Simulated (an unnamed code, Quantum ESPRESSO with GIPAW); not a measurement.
## Solid-state NMR of MgS by GIPAW

The task is to compute the NMR parameters of MgS site by site.

Main program and level: Quantum ESPRESSO with GIPAW 8.0dev (patched build); DFT, PBE, plane-wave PAW (pslibrary 1.0.0 recipes), scalar-relativistic, GIPAW; a patched development version of the program.

**1. Set-up**

Symmetry: P6_3mc, No. 186, hexagonal system. Conventional cell: a = 4.035 Å, b = 4.035 Å, c = 6.432 Å, α = 90.00°, β = 90.00°, γ = 120.00°. Nearest to S lie 4 Mg at 2.45 to 2.46 Å. Nearest to Mg lie 4 S at 2.45 to 2.46 Å. Farther neighbours and most contacts between anions are not listed.

Structure file:

```cif
data_structure
_symmetry_space_group_name_H-M 'P 1'
_symmetry_Int_Tables_number 1
_cell_length_a 4.0346
_cell_length_b 4.0346
_cell_length_c 6.4323
_cell_angle_alpha 90.000
_cell_angle_beta 90.000
_cell_angle_gamma 120.000
_cell_volume 90.68
loop_
_atom_site_label
_atom_site_type_symbol
_atom_site_fract_x
_atom_site_fract_y
_atom_site_fract_z
_atom_site_occupancy
S1 S 0.66667 0.33333 0.87867 1
S2 S 0.33333 0.66667 0.37867 1
Mg3 Mg 0.33333 0.66667 0.99633 1
Mg4 Mg 0.66667 0.33333 0.49633 1
```

The cell is a computed entry of the Materials Project; it need not be the form that is stable at ambient conditions.

This structure had its atoms relaxed beforehand (DFT, PBE, plane-wave PAW (pslibrary 1.0.0 recipes), Quantum ESPRESSO with GIPAW), starting from the database entry, since shieldings follow bond lengths closely.

**2. The SCF step**

First the ground state. The response equations take the occupied wavefunctions as exact, so conv_thr is set much tighter than for an energy. No empty states are asked for: the response is solved without them. The mesh has a spacing of 0.26 Å⁻¹ at most. The PAW files were made with ld1.x from the pslibrary 1.0.0 recipes, with GIPAW reconstruction switched on.

scf.in

```
&control
  calculation = 'scf'
  prefix = 'x'
  outdir = './tmp/'
  pseudo_dir = './'
/
&system
  ibrav = 0
  nat = 4
  ntyp = 2
  ecutwfc = 65
  ecutrho = 390
  nbnd = 16
/
&electrons
  conv_thr = 1.0d-10
  mixing_beta = 0.7
  electron_maxstep = 100
/
ATOMIC_SPECIES
  S 32.060 S.pbe-n-kjpaw_psl.1.0.0-gipaw.UPF
  Mg 24.305 Mg.pbe-spnl-kjpaw_psl.1.0.0-gipaw.UPF
CELL_PARAMETERS angstrom
  4.03462241 0.00000000 0.00000000
  -2.01731120 3.49408550 0.00000000
  0.00000000 0.00000000 6.43229418
ATOMIC_POSITIONS crystal
  S 0.66666667 0.33333333 0.87867060
  S 0.33333333 0.66666667 0.37867060
  Mg 0.33333333 0.66666667 0.99632840
  Mg 0.66666667 0.33333333 0.49632840
K_POINTS automatic
  7 7 4 0 0 0
```

Started as:

```
mpirun -np 2 pw.x -nk 2 -in scf.in > scf.out
```

What it wrote:

```text
using ibrav=0 with symmetry is DISCOURAGED, use correct ibrav instead

     bravais-lattice index     =            0
     lattice parameter (alat)  =       7.6243  a.u.
     unit-cell volume          =     611.9260 (a.u.)^3
     number of atoms/cell      =            4
     number of atomic types    =            2
     number of electrons       =        32.00
     number of Kohn-Sham states=           16
     kinetic-energy cutoff     =      65.0000  Ry
     charge density cutoff     =     390.0000  Ry
     scf convergence threshold =      1.0E-10
     mixing beta               =       0.7000
     number of iterations used =            8  plain     mixing
     Exchange-correlation= SLA-PW-PBX-PBC
                           (   1   4   3   4   0   0   0)
[...]
S                 6.00    32.06000     S ( 1.00)
     Mg               10.00    24.30500     Mg( 1.00)

     12 Sym. Ops. (no inversion) found ( 6 have fractional translation)
[...]
number of k points=    24
[...]
Dense  grid:    79475 G-vectors     FFT dimensions: (  48,  48,  80)

     Smooth grid:    43353 G-vectors     FFT dimensions: (  40,  40,  64)

     Check: negative core charge=   -0.000013

     Initial potential from superposition of free atoms

     starting charge      31.9981, renormalised to      32.0000
     Starting wfcs are   18 randomized atomic wfcs

     Self-consistent Calculation

     iteration #  1     ecut=    65.00 Ry     beta= 0.70
     Davidson diagonalization with overlap
     ethr =  1.00E-02,  avg # of iterations =  2.0

     Threshold (ethr) on eigenvalues was too large:
     Diagonalizing with lowered threshold

     Davidson diagonalization with overlap
     ethr =  9.29E-04,  avg # of iterations =  1.9

     total energy              =    -415.68671301 Ry
     estimated scf accuracy    <       0.28426413 Ry

     iteration #  2     ecut=    65.00 Ry     beta= 0.70
     Davidson diagonalization with overlap
     ethr =  8.88E-04,  avg # of iterations =  4.1

     total energy              =    -415.77906602 Ry
     estimated scf accuracy    <       0.08522031 Ry

     iteration #  3     ecut=    65.00 Ry     beta= 0.70
[...]
total energy              =    -415.79437818 Ry
     estimated scf accuracy    <       0.00148714 Ry

[...]
total energy              =    -415.79530533 Ry
[...]
iteration # 10     ecut=    65.00 Ry     beta= 0.70
     Davidson diagonalization with overlap
     ethr =  2.61E-12,  avg # of iterations =  6.0

     total energy              =    -415.79530533 Ry
     estimated scf accuracy    <          1.0E-09 Ry

     iteration # 11     ecut=    65.00 Ry     beta= 0.70
     Davidson diagonalization with overlap
     ethr =  2.61E-12,  avg # of iterations =  2.0

     End of self-consistent calculation
     [one-electron energies left out]

!    total energy              =    -415.79530533 Ry
     total all-electron energy =     -2398.538080 Ry
     estimated scf accuracy    <          1.5E-11 Ry

     The total energy is the sum of the following terms:
     one-electron contribution =    -231.75009239 Ry
     hartree contribution      =     118.05766521 Ry
     xc contribution           =     -45.53680230 Ry
     ewald contribution        =    -134.37218502 Ry
     one-center paw contrib.   =    -122.19389083 Ry

     convergence has been achieved in  11 iterations
[...]
JOB DONE.
```

Hardware: 2 MPI ranks of Arm Neoverse V2, shared host.

It converged in 11 cycles to an estimated accuracy of 1e-11 Ry, on 24 irreducible k-points.

**3. Shieldings**

A uniform field breaks periodicity, so gipaw.x applies it as a wave of small q and takes the limit. It solves for the first-order states, builds the induced current and gets the field at each nucleus by Biot–Savart; the PAW spheres add what the smooth waves miss near the nuclei. pawproj makes the reconstruction use the PAW data sets' own projectors.

nmr.in

```
&inputgipaw
  job = 'nmr'
  prefix = 'x'
  tmp_dir = './tmp/'
  restart_mode = 'from_scratch'
  verbosity = 'low'
  q_gipaw = 0.01
  spline_ps = .true.
  conv_threshold = 1.0d-14
  use_nmr_macroscopic_shape = .true.
  pawproj(1) = .true.
  pawproj(2) = .true.
/
```

Started as:

```
mpirun -np 2 gipaw.x -nk 2 -in nmr.in > nmr.out
```

What it wrote:

```text
[banner, memory and clock lines left out]
[a note of our patched build left out]

     Parallelizing q-star over 1 images

     IMPORTANT: XC functional enforced from input :
     Exchange-correlation= PBE
                           (   1   4   3   4   0   0   0)
     Any further DFT definition will be discarded
     Please, verify this is what you really want

     Check: negative core charge=   -0.000013
[...]
WARNING: some symmetry operations do not permute x, y and z, so the susceptibility and the shape term are
     wrong: all shieldings move alike (in wurtzite BN nosym gave 13 and 6 ppm more at 3 and 6 points an axis).
     Run pw.x with nosym, and raise the mesh until the susceptibility stays

     alpha_pv=    147.7930 eV

     spline_ps is .false., expect some extrapolation errors

     q-space interpolation up to    78.00 Rydberg

     GIPAW job: nmr
     NMR macroscopic correction: yes
             0.6667          0.0000          0.0000
             0.0000          0.6667          0.0000
             0.0000          0.0000          0.6667
[...]
Computing the magnetic susceptibility     isolve=0    ethr=  0.1000E-13
     Starting from scratch
     k-point #    1 of    12      pool #  1
     cdiaghg: 2 of 30 basis vectors are nearly dependent and left out; further cases are not reported
[...]
cdiaghg: 3 of 40 basis vectors are nearly dependent and left out; further cases are not reported
     cdiaghg: 3 of 40 basis vectors are nearly dependent and left out; further cases are not reported
[...]
c_bands: false levels (1) at k point 4 of this pool; their vectors are replaced
[...]
End of magnetic susceptibility calculation

     f-sum rule (1st term):
           -25.6479          0.0000          0.0000
             0.0000        -25.6479          0.0000
             0.0000         -0.0000        -25.6437

     f-sum rule (2nd term):
            -0.5162          0.0000          0.0000
             0.0000         -0.5162         -0.0000
             0.0000          0.0000         -0.5159

     f-sum rule (should be   -26.1589):
           -26.1641          0.0000          0.0000
             0.0000        -26.1641         -0.0000
             0.0000         -0.0000        -26.1597

[... susceptibilities left out ...]
     Contributions to the NMR chemical shifts: -------------------------------

     Macroscopic shape contribution in ppm:                    8.22
             9.7978         -0.0000         -0.0000
            -0.0000          9.7978         -0.0000
            -0.0000         -0.0000          5.0662

     Core contribution in ppm:

     Atom  1  S   pos: (  0.500000  0.288675  1.400842)  core sigma:         979.79
     Atom  2  S   pos: ( -0.000000  0.577350  0.603705)  core sigma:         979.79
     Atom  3  Mg  pos: ( -0.000000  0.577350  1.588421)  core sigma:         412.82
     Atom  4  Mg  pos: (  0.500000  0.288675  0.791284)  core sigma:         412.82

     Bare contribution in ppm:

     Atom  1  S   pos: (  0.500000  0.288675  1.400842)  bare sigma:          46.72
[...]
Atom  2  S   pos: ( -0.000000  0.577350  0.603705)  bare sigma:          46.72
[...]
Atom  3  Mg  pos: ( -0.000000  0.577350  1.588421)  bare sigma:          92.06
[...]
Atom  4  Mg  pos: (  0.500000  0.288675  0.791284)  bare sigma:          92.06
[...]
Diamagnetic contribution in ppm:

     Atom  1  S   pos: (  0.500000  0.288675  1.400842)  dia sigma:          -5.25
[...]
Atom  2  S   pos: ( -0.000000  0.577350  0.603705)  dia sigma:          -5.25
[...]
Atom  3  Mg  pos: ( -0.000000  0.577350  1.588421)  dia sigma:         168.08
[...]
Atom  4  Mg  pos: (  0.500000  0.288675  0.791284)  dia sigma:         168.08
[...]
Paramagnetic contribution in ppm:

     Atom  1  S   pos: (  0.500000  0.288675  1.400842)  para sigma:        -446.90
[...]
Atom  2  S   pos: ( -0.000000  0.577350  0.603705)  para sigma:        -446.90
[...]
Atom  3  Mg  pos: ( -0.000000  0.577350  1.588421)  para sigma:         174.68
[...]
Atom  4  Mg  pos: (  0.500000  0.288675  0.791284)  para sigma:         174.68
[...]
Paramagnetic US occ-occ contribution in ppm:

     Atom  1  S   pos: (  0.500000  0.288675  1.400842)  para_oo sigma:          -3.46
[...]
Atom  2  S   pos: ( -0.000000  0.577350  0.603705)  para_oo sigma:          -3.46
[...]
Atom  3  Mg  pos: ( -0.000000  0.577350  1.588421)  para_oo sigma:          -0.98
[...]
Atom  4  Mg  pos: (  0.500000  0.288675  0.791284)  para_oo sigma:          -0.98
[...]
Paramagnetic US L_R Q_R contribution in ppm:

     Atom  1  S   pos: (  0.500000  0.288675  1.400842)  para_lq sigma:         115.01
[...]
Atom  2  S   pos: ( -0.000000  0.577350  0.603705)  para_lq sigma:         115.01
[...]
Atom  3  Mg  pos: ( -0.000000  0.577350  1.588421)  para_lq sigma:        -357.02
[...]
Atom  4  Mg  pos: (  0.500000  0.288675  0.791284)  para_lq sigma:        -357.02
[...]
Total NMR chemical shifts in ppm: ---------------------------------------
     (adopting the Simpson convention for anisotropy and asymmetry)-----------

     Atom  1  S   pos: (  0.500000  0.288675  1.400842)  Total sigma:         694.14
           691.9939          0.0000         -0.0000
             0.0000        691.9939          0.0000
            -0.0000          0.0000        698.4418

     S       1    anisotropy:      6.45    eta:    0.0000
[...]
Atom  2  S   pos: ( -0.000000  0.577350  0.603705)  Total sigma:         694.14
[... its tensor is left out ...]
     Atom  3  Mg  pos: ( -0.000000  0.577350  1.588421)  Total sigma:         497.85
           502.7148          0.0000         -0.0000
             0.0000        502.7148          0.0000
             0.0000         -0.0000        488.1205

     Mg      3    anisotropy:    -14.59    eta:    0.0000
[...]
Atom  4  Mg  pos: (  0.500000  0.288675  0.791284)  Total sigma:         497.85
[... its tensor is left out ...]
```

The f-sum rule is met to 0.0052 of 26.2 (0.02 %). Converged shieldings require that this miss be small, but a small miss does not prove them. gipaw.x warns that with these symmetry operations the susceptibility and the shape term are unreliable; the other terms are not touched.

From the symmetric part of each tensor, with principal values σ11 ≤ σ22 ≤ σ33: σ_iso is their mean, the span is σ33 − σ11 and the skew 3(σ_iso − σ22)/span. (gipaw.x prints an anisotropy in another convention.)

```csv
site,atom no.,atoms in cell,σ_iso (ppm),span (ppm),skew
S,1,2,685.9,11.2,1.00
Mg,3,2,489.6,9.9,-1.00
```

The printed totals hold a macroscopic shape term of 8.2 ppm, which is taken off the shieldings here and below (some reference lines add a sphere's term back, as they say). It is the term of a spherical sample, from the valence susceptibility, a rough estimate, since the susceptibility converges slowly and lacks part of the PAW terms, above all in hexagonal and trigonal cells. Differences within the crystal don't depend on it, but shieldings of different compounds can't be compared to better than a few ppm without it.

An axis of order three or more runs through S and Mg, so two principal values coincide and the skew is ±1. In this run the largest span is that of S (site symmetry 3m), with principal values 682.2, 682.2 and 693.4 ppm.

How the isotropic values are made up (ppm). The core part is that of the free atom's core; bare is the current of the smooth valence states; the last two are what the PAW spheres add to the diamagnetic and the paramagnetic current:

```csv
site,core,bare,"reconstruction, dia","reconstruction, para"
S,979.8,46.7,-5.2,-335.3
Mg,412.8,92.1,168.1,-183.3
```

**4. Quadrupolar couplings**

25Mg and 33S have a quadrupole moment, which couples to the field gradient and broadens the lines. The gradient is a property of the ground-state density and needs no response; it is taken from a second code that counts the whole PAW charge. C_Q = eQV_zz/h, with Q = 0.1994 barn for 25Mg, -0.0694 barn for 33S.

This step: DFT, PBE, plane-wave PAW, default files (PAW set soft_2), scalar-relativistic, field gradients (unnamed code), on the same atoms.

input.yaml

```yaml
crystal:
  lattice:
    - [4.0346224068, 0.0, 0.0]
    - [-2.0173112034, 3.494085499, 0.0]
    - [0.0, 0.0, 6.43229418]
  atoms:
    - { symbol: S, position: [0.66666667, 0.33333333, 0.8786706017] }
    - { symbol: S, position: [0.33333333, 0.66666667, 0.3786706017] }
    - { symbol: Mg, position: [0.33333333, 0.66666667, 0.9963283983] }
    - { symbol: Mg, position: [0.66666667, 0.33333333, 0.4963283983] }
kpoints:
  mp_grid: { grid: [7, 7, 4] }
scf:
  occupations: { method: fixed }
hamiltonian:
  xc: pbe
output:
  forces: false
  stress: false
  efg: { quadrupole_moments_barn: { S: -0.0694, Mg: 0.1994 } }
```

Started as:

```
dft run input.yaml --threads 2 --pin off --max-ram 4096MiB --backend cpu --events-out ev --progress --plain --runs-dir out
```

What it wrote:

```text
[... set-up, SCF cycles and energies left out ...]
--- PAW observables at the nuclei: V_zz in 10²¹ V/m², potentials from the cell's mean, atoms counted from 1 ---
  atom   1  S  V_zz =    -0.241156   η = 0.0000   by run symmetry: allowed   C_q = +0.4047 MHz
  atom   2  S  V_zz =    -0.241156   η = 0.0000   by run symmetry: allowed   C_q = +0.4047 MHz
  atom   3  Mg V_zz =    +0.186360   η = 0.0000   by run symmetry: allowed   C_q = +0.8985 MHz
  atom   4  Mg V_zz =    +0.186360   η = 0.0000   by run symmetry: allowed   C_q = +0.8985 MHz
[the lines on potentials at the nuclei are left out]
```

Wall time 1.7 s (2 threads); peak memory 0.34 GiB.

The same from gipaw.x, job efg, which warns that it leaves out the neighbours' augmentation charge. V_zz in 10²¹ V/m²:

```csv
site,unnamed code,gipaw.x,"η_Q, first","η_Q, second"
S,-0.241,-0.260,0.00,0.00
Mg,0.186,0.189,0.00,0.00
```

Gradients over 0.05 agree within 8 %.

Among nuclei of half-integer spin the second-order effect is largest for 25Mg on Mg (spin 5/2, C_Q 0.90 MHz): at 9.4 T it moves the centre of gravity of the MAS line by -8.1 ppm from δ_iso, and by a quarter of that at twice the field, by δ_Q = −(3/40)(C_Q/ν0)²(1 + η²/3)[I(I+1) − 3/4]/[I²(2I−1)²] × 10⁶ ppm with ν0 = 24.5 MHz.

**5. NMR parameters by site**

Covalently bonded atoms count as neighbours within 1.18 times the sum of their radii. Otherwise a cation's neighbours lie within 1.2 times its shortest bond (1.3 for large cations, each anion's radius taken off where they differ), and an anion's are the cations that count it.

```csv
site,atom no.,atoms in cell,surroundings,bonds (Å),σ_iso (ppm),C_Q (MHz),η_Q
S,1,2,bound to Mg4,2.45 to 2.46,685.9,0.40,0.00
Mg,3,2,MgS4,2.45 to 2.46,489.6,0.90,0.00
```

Simulated spectrum: 25Mg fast MAS, 7.05 T (18.4 MHz), central transition to second order, lines broadened by 3 ppm; the axis counts ppm from the isotropic position of Mg, as −Δσ; rigid lattice, with dipolar and J couplings and satellite transitions left out.

offset (ppm), intensity and a bar:
```
      8.1       0.00 
      6.3       0.00 
      4.6       0.01 
      2.8       0.01 
      1.2       0.01 
     -0.6       0.03 #
     -2.4       0.08 ###
     -4.0       0.44 #############
     -5.8       0.99 ##############################
     -6.1       1.00 ##############################
     -7.6       0.84 #########################
     -9.2       0.66 ####################
    -11.0       0.57 #################
    -12.8       0.53 ################
    -14.5       0.52 ################
    -16.2       0.53 ################
    -17.9       0.57 #################
    -19.7       0.68 ####################
    -21.3       0.81 ########################
    -23.1       0.50 ###############
    -24.9       0.16 #####
    -26.5       0.11 ###
    -28.3       0.09 ###
    -30.1       0.08 ###
    -31.9       0.08 ##
    -33.5       0.07 ##
    -35.3       0.05 #
    -37.0       0.01 
    -38.7       0.00 
    -40.4       0.00 
    -42.2       0.00 
    -43.9       0.00 
    -45.6       0.00 
    -47.4       0.00 
    -49.0       0.00
```

Most prominent maxima (ppm: height): -6.1: 1.00, -21.3: 0.81.

**6. Result**

Each row names what was changed: the structure as given shows what the relaxation did; another functional shows how far the paramagnetic term hangs on the exchange-correlation form.

Changes of σ_iso (ppm) against the run above (PBE, cutoffs 65 and 390 Ry, mesh 7×7×4).

```csv
run,f-sum miss,S,Mg
structure as given,0.0051,+0.0,+0.1
BLYP,0.0044,+3.7,-4.4
revPBE,0.0043,+21.6,+6.7
```

The largest move is +21.6 ppm, on S, from revPBE.

**7. Summary of results**

| Property | Result |
| --- | --- |
| 25Mg shielding without shape term | 489.6 ppm |
| 25Mg size of C_Q | 0.90 MHz |
| 33S shielding without shape term | 685.9 ppm |
| 33S size of C_Q | 0.40 MHz |

What this shows: 25Mg has one site (MgS4), with isotropic shielding 489.6 ppm (shape term left out) and C_Q 0.90 MHz. A shift needs a reference, δ = σ_ref − σ, fixed on measured compounds; for 25Mg of this kind at this level too few were at hand, or they scattered too widely about a line, so none is given. A finer mesh and a higher cutoff were not carried through on these files. The largest change with the functional is 21.6 ppm in absolute shielding; part of that drops out once each functional has its own reference line. This build of gipaw.x prints that it is not audited and that its numbers are no references by themselves. It also reports spline_ps as false although the input sets it; why was not traced.

[Banner, clock, file and message-heading lines were taken out of the pw.x and gipaw.x logs.]

[Logs are printed without paths, hosts, clocks, repeated set-up lines and the standing remarks that a program may print on its own settings, such as how far it seeks lower states.]

[Hosts, paths, dates, database ids (printed as entryN), source tags and the programs' standing remarks are cut or masked in the printed files.]

[Where no reference line passes its bar on scatter, no shift is given, so a measured shift of this compound may stand uncompared.]
